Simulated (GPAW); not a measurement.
Planning a run of GPAW 26.7.0 on CuI (Marshite). The input:

```python
import json
import numpy as np
from gpaw.mpi import world
from gpaw.response.g0w0 import G0W0

gw = G0W0('full.gpw',
    filename='gw',
    kpts=[0],
    bands=(7, 11),
    ecut=120,
    nbands=166,
    integrate_gamma='WS',
    ppa=True,
    E0=15.0)
gw.calculate()
res = {mode: {k: v for k, v in r.items() if k != 'sigma_eskwn'}
       for mode, r in gw.all_results.items()}

if world.rank == 0:
    with open('result.json', 'w') as f:
        json.dump(res, f, default=lambda x: x.tolist())
```

The database entry behind the starting cell differs from later determinations by our own check (about 0.15 % long (mineral sample)), so it need not match the best structure at ambient conditions.

```sh
mpirun -n 4 gpaw python run.py
```

The stored states that it reads are on a 4×4×4 mesh. Symmetry: F-43m, No. 216, cubic system. The conventional cell has a = 6.063 Å, b = 6.063 Å, c = 6.063 Å, α = 90.00°, β = 90.00°, γ = 90.00°. Nearest to Cu lie 4 I at 2.63 Å. Nearest to I lie 4 Cu at 2.63 Å. Farther neighbours and most contacts between anions are not listed.

**Question.** How long will it take on 4 MPI ranks of Arm Neoverse V1, shared host, and how much memory?

It took 39 s; on shared hardware allow 20 s to 78 s. Peak host memory was 1.4 GiB.

The screening grows as filled bands × empty bands × pairs of k points, times the square of the screening basis for the matrix.

[Paths, hosts, dates, memory and timing lines, banners, echoed tables and standing remarks are left out of the program output.]

[Logs are printed without paths, hosts, clocks, repeated set-up lines and the standing remarks that a program may print on its own settings, such as how far it seeks lower states.]

[Runs of the session that timed out or met a known fault of the program may be left out.]

[Hosts, paths, dates, database ids (printed as entryN), source tags and the programs' standing remarks are cut or masked in the printed files.]
